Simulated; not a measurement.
# RaF2: convergence and level of theory in optics, part 2 of 2

Aim: to see which settings the spectrum of RaF2 depends on, and what each costs. The cell comes from an older database entry, whose edges can differ from later determinations, mostly by under a per cent.

DFT, PBE, plane-wave PAW, default files, scalar-relativistic, independent-particle optical response without local fields.

So far, electronic dielectric constant ε∞, mean over x, y and z (by symmetry where fewer were run): step 2 (spectrum) 2.60.

The database entry behind the starting cell is an old determination (1936), so it need not match the best structure at ambient conditions.

### Step 6. Settings drawn wide

A setting or two is moved away from the usual value to see whether the spectrum cares.

File input.yaml:

```yaml
crystal:
  lattice:
    - [0.0, 3.184, 3.184]
    - [3.184, 0.0, 3.184]
    - [3.184, 3.184, 0.0]
  atoms:
    - { symbol: Ra, position: [0.0, 0.0, 0.0] }
    - { symbol: F, position: [0.75, 0.75, 0.75] }
    - { symbol: F, position: [0.25, 0.25, 0.25] }
kpoints:
  mp_grid: { grid: [6, 6, 6] }
scf:
  occupations: { method: fixed }
  algorithm: density_mixing
hamiltonian:
  xc: pbe
  pseudopotentials: { kind: paw }
output:
  optics:
    e_range: [0, 40]
    de: 0.05
    sigma: 0.15
    nscf_kmesh: { grid: [8, 8, 8] }
    bands: auto
```

Run with:

```sh
> dft run input.yaml --threads 2 --pin off --max-ram 5120MiB --backend cpu --events-out ev --progress --plain --runs-dir out
```

Numbers of over 12 decimals in the logs are rounded to 6 here.

What it wrote:

```text
[...]
Crystal: 3 atoms, lattice volume = 64.558 Å³
Basis set: ecut = 540 eV, 1837 PW (Γ)
Bands: 21, of which v1, the nominal top of the filled ones, is band 17 counted from 1 (16 counted from 0)
[...]
k-points: 16 of 216
[...]
SCF 1 converged in 11 iterations: F = -16980.713627 eV  dr2 = 1.85e-13
[...]
SCF converged after 11 iterations
Free energy (F): -16980.713627 eV
[...]
Fermi energy:    4.758310 eV
[...]
(head of the table of spectra)
# eps_inf(xx yy zz) = 2.601645 2.601645 2.601645
# eps_inf_bands = all
# eps_inf_summed_bands(xx yy zz) = 2.579847 2.579847 2.579847
# eps_inf_completed(xx yy zz) = 2.601645 2.601645 2.601645
# k_sum = mesh_cells
# eps2_relative_error = 0.0006
# eps_inf_relative_error = 0.0038
# f_sum_n_eff(xx yy zz) = 31.689499 31.689499 31.689499 of n_electrons = 34.000000
# f_sum_n_eff_momentum_only(xx yy zz) = 15.367291 15.367291 15.367291
# n_bands = 77
# n_bands_set_by = photon_energy
# valid_up_to_ev = 48.534437
# evaluated_top_ev = 112.100000
# all_electron_strengths = true
# band_completion = completed
# lanczos_steps = 6
# wanted_up_to_ev = 35.032416
# change_inside_cells = 0.0001 (estimated)
```

It took 35 s on 2 threads of Arm Neoverse V2, shared host; peak memory 0.89 GiB.

This step gave:

```
electronic dielectric constant ε∞, mean over x, y and z (by symmetry where fewer were run) : 2.602
main peak of Im epsilon, first axis                                                        : 16.46 eV
centre of weight of the strongest loss peak in the window                                  : 21.35 eV
least direct gap on the mesh                                                               : 6.234 eV
bands summed                                                                               : 77
spectra valid up to                                                                        : 48.53 eV
program's estimate of the k-sum error in Im epsilon                                        : 0.06 %
electrons in the f-sum                                                                     : 31.69
```

The Im ε has structure finer than the step of the table below, so its rows give means over 2 eV, whole bins alone (the curve runs from 0 to 40 eV). Peaks (eV: height): base run 10.0: 4.00, 14.3: 3.55, 16.5: 3.99, 17.2: 3.18, 19.0: 2.68, 22.5: 1.18; settings drawn wide 10.0: 4.00, 14.3: 3.55, 16.5: 3.99, 17.2: 3.18, 19.0: 2.68, 22.5: 1.18.

The runs together. Table of Im ε by photon energy; means over each step:

```tsv
photon energy (eV)	base run	settings drawn wide
4	0	0
6	0.125	0.125
8	0.837	0.837
10	2.67	2.67
12	1.73	1.73
14	2.90	2.90
16	2.47	2.47
18	1.83	1.83
20	1.45	1.45
22	0.726	0.726
24	0.726	0.726
26	0.352	0.352
28	0.237	0.237
30	0.306	0.306
32	0.297	0.297
34	0.264	0.264
36	0.189	0.189
38	0.132	0.132
```

ε∞ stays at 2.60, the least direct gap stays at 6.23 eV, the onset stays at 6.23 eV and the main peak stays at 16.5 eV, at about the same cost.

### Step 7. Settings drawn wide

input.yaml, the sections that differ from step 6:

```yaml
crystal:
  lattice:
    - [0.0, 3.184, 3.184]
    - [3.184, 0.0, 3.184]
    - [3.184, 3.184, 0.0]
  atoms:
    - { symbol: Ra, position: [0.0, 0.0, 0.0], spin: 0.2 }
    - { symbol: F, position: [0.75, 0.75, 0.75], spin: 0.2 }
    - { symbol: F, position: [0.25, 0.25, 0.25], spin: 0.2 }
scf:
  occupations: { method: cold, width: 0.005 }
  eigensolver: { kind: davidson }
magnetization:
  spin_polarized: true
# kpoints, hamiltonian, output: as in step 6
```

What it wrote:

```text
[...]
Crystal: 3 atoms, lattice volume = 64.558 Å³
Basis set: ecut = 540 eV, 1837 PW (Γ)
Bands: 22, of which v1, the nominal top of the filled ones, is band 17 counted from 1 (16 counted from 0)
[...]
k-points: 16 of 216
[...]
SCF 1 converged in 14 iterations: F = -16980.713627 eV  dr2 = 8.65e-14
[...]
SCF converged after 14 iterations
Magnetization: 0.0000 μB (17.0000 up, 17.0000 down)
[...]
Free energy (F): -16980.713627 eV
[...]
Fermi energy:    7.808228 eV
[...]
(head of the table of spectra)
# eps_inf(xx yy zz) = 2.601645 2.601645 2.601645
# eps_inf_bands = all
# eps_inf_summed_bands(xx yy zz) = 2.579847 2.579847 2.579847
# eps_inf_completed(xx yy zz) = 2.601645 2.601645 2.601645
# k_sum = mesh_cells
# eps2_relative_error = 0.0006
# eps_inf_relative_error = 0.0038
# f_sum_n_eff(xx yy zz) = 31.689499 31.689499 31.689499 of n_electrons = 34.000000
# f_sum_n_eff_momentum_only(xx yy zz) = 15.367291 15.367291 15.367291
# n_bands = 77
# n_bands_set_by = photon_energy
# valid_up_to_ev = 48.534437
# evaluated_top_ev = 112.100000
# all_electron_strengths = true
# band_completion = completed
# lanczos_steps = 6
# wanted_up_to_ev = 35.032416
# change_inside_cells = 0.0001 (estimated)
```

It took 70 s on 2 threads; peak memory 1.2 GiB; 2.3 min of CPU time.

The runs together. Table of Im ε by photon energy; read off at these points:

```tsv
photon energy (eV)	base run	settings drawn wide
5.0	0	0
6.0	0.00136	0.00136
7.0	0.471	0.471
8.0	1.02	1.02
9.0	1.20	1.20
10.0	4.00	4.00
11.0	2.70	2.70
12.0	0.690	0.690
13.0	2.54	2.54
13.3	3.36	3.36
14.0	2.91	2.91
14.3	3.55	3.55
15.0	1.28	1.28
16.0	3.15	3.15
16.5	3.99	3.99
17.0	2.81	2.81
17.2	3.18	3.18
18.0	0.635	0.635
19.0	2.68	2.68
20.0	1.51	1.51
21.0	0.651	0.651
22.0	0.671	0.671
23.0	0.815	0.815
24.0	0.723	0.723
25.0	0.563	0.563
26.0	0.311	0.311
27.0	0.204	0.204
28.0	0.258	0.258
29.0	0.333	0.333
30.0	0.307	0.307
31.0	0.314	0.314
32.0	0.298	0.298
33.0	0.298	0.298
34.0	0.260	0.260
35.0	0.187	0.187
36.0	0.206	0.206
37.0	0.130	0.130
38.0	0.122	0.122
39.0	0.107	0.107
40.0	0.112	0.112
```

ε∞ stays at 2.60, the least direct gap stays at 6.23 eV, the onset stays at 6.23 eV and the main peak stays at 16.5 eV, at 2.0 times the base run's time.

### Step 8. The ladder

Times are for 2 threads of Arm Neoverse V2, shared host. Results by setting:

```tsv
no.	run	electronic dielectric constant ε∞, mean over x, y and z (by symmetry where fewer were run)	least direct gap on the mesh (eV)	time	memory (GiB)
1	spectrum	2.602	6.234	36 s	0.89
2	all-electron LAPW (k not converged)	2.551	6.235	29 s	0.42
3	line shape, Fermi-Dirac derivative	2.602	6.234	39 s	0.92
4	sum at the mesh points, shifted, 8×8×8 (k not converged)	2.601	6.339	21 s	0.65
5	settings drawn wide	2.602	6.234	35 s	0.89
6	settings drawn wide	2.602	6.234	70 s	1.2
```

### Step 9. Summary of results

```json
{"electronic dielectric constant ε∞, mean over x, y and z (by symmetry where fewer were run) (independent particles)": "2.60", "absorption onset, first axis (α over 10⁴ cm⁻¹, or the direct gap if that lies higher)": "6.23 eV", "main peak of Im epsilon, first axis": "16.5 eV", "centre of weight of the strongest loss peak in the window, first axis": "21.3 eV"}
```

In words: ε∞ moves most in “all-electron LAPW, against the summed bands alone” (-1 %, partly through the sum over k). It changes by under 1 % in “sum at the mesh points, shifted, 8×8×8”, “line shape, Fermi-Dirac derivative”, “settings drawn wide” and “settings drawn wide”. Absorption passes 10⁴ cm⁻¹ from the direct gap on, 6.23 eV, in the ultraviolet, so the visible is passed. Across the runs of step 8 the electronic dielectric constant ε∞, mean over x, y and z (by symmetry where fewer were run) runs from 2.551 (all-electron LAPW (k not converged)) to 2.602 (line shape, Fermi-Dirac derivative), while the wall time spans a factor of 3.3. Excitons and phonon-assisted transitions are missing, and so are local fields; PBE gaps are as a rule too small, which pulls the onset down and ε∞ up. In the base run ε includes the program's bounded estimate of what the bands above those summed add. Spin-orbit coupling is left out although heavy atoms are present.

[Logs are printed without paths, hosts, clocks, repeated set-up lines and the standing remarks that a program may print on its own settings, such as how far it seeks lower states.]

[Hosts, paths, dates, database ids (printed as entryN), source tags and the programs' standing remarks are cut or masked in the printed files.]
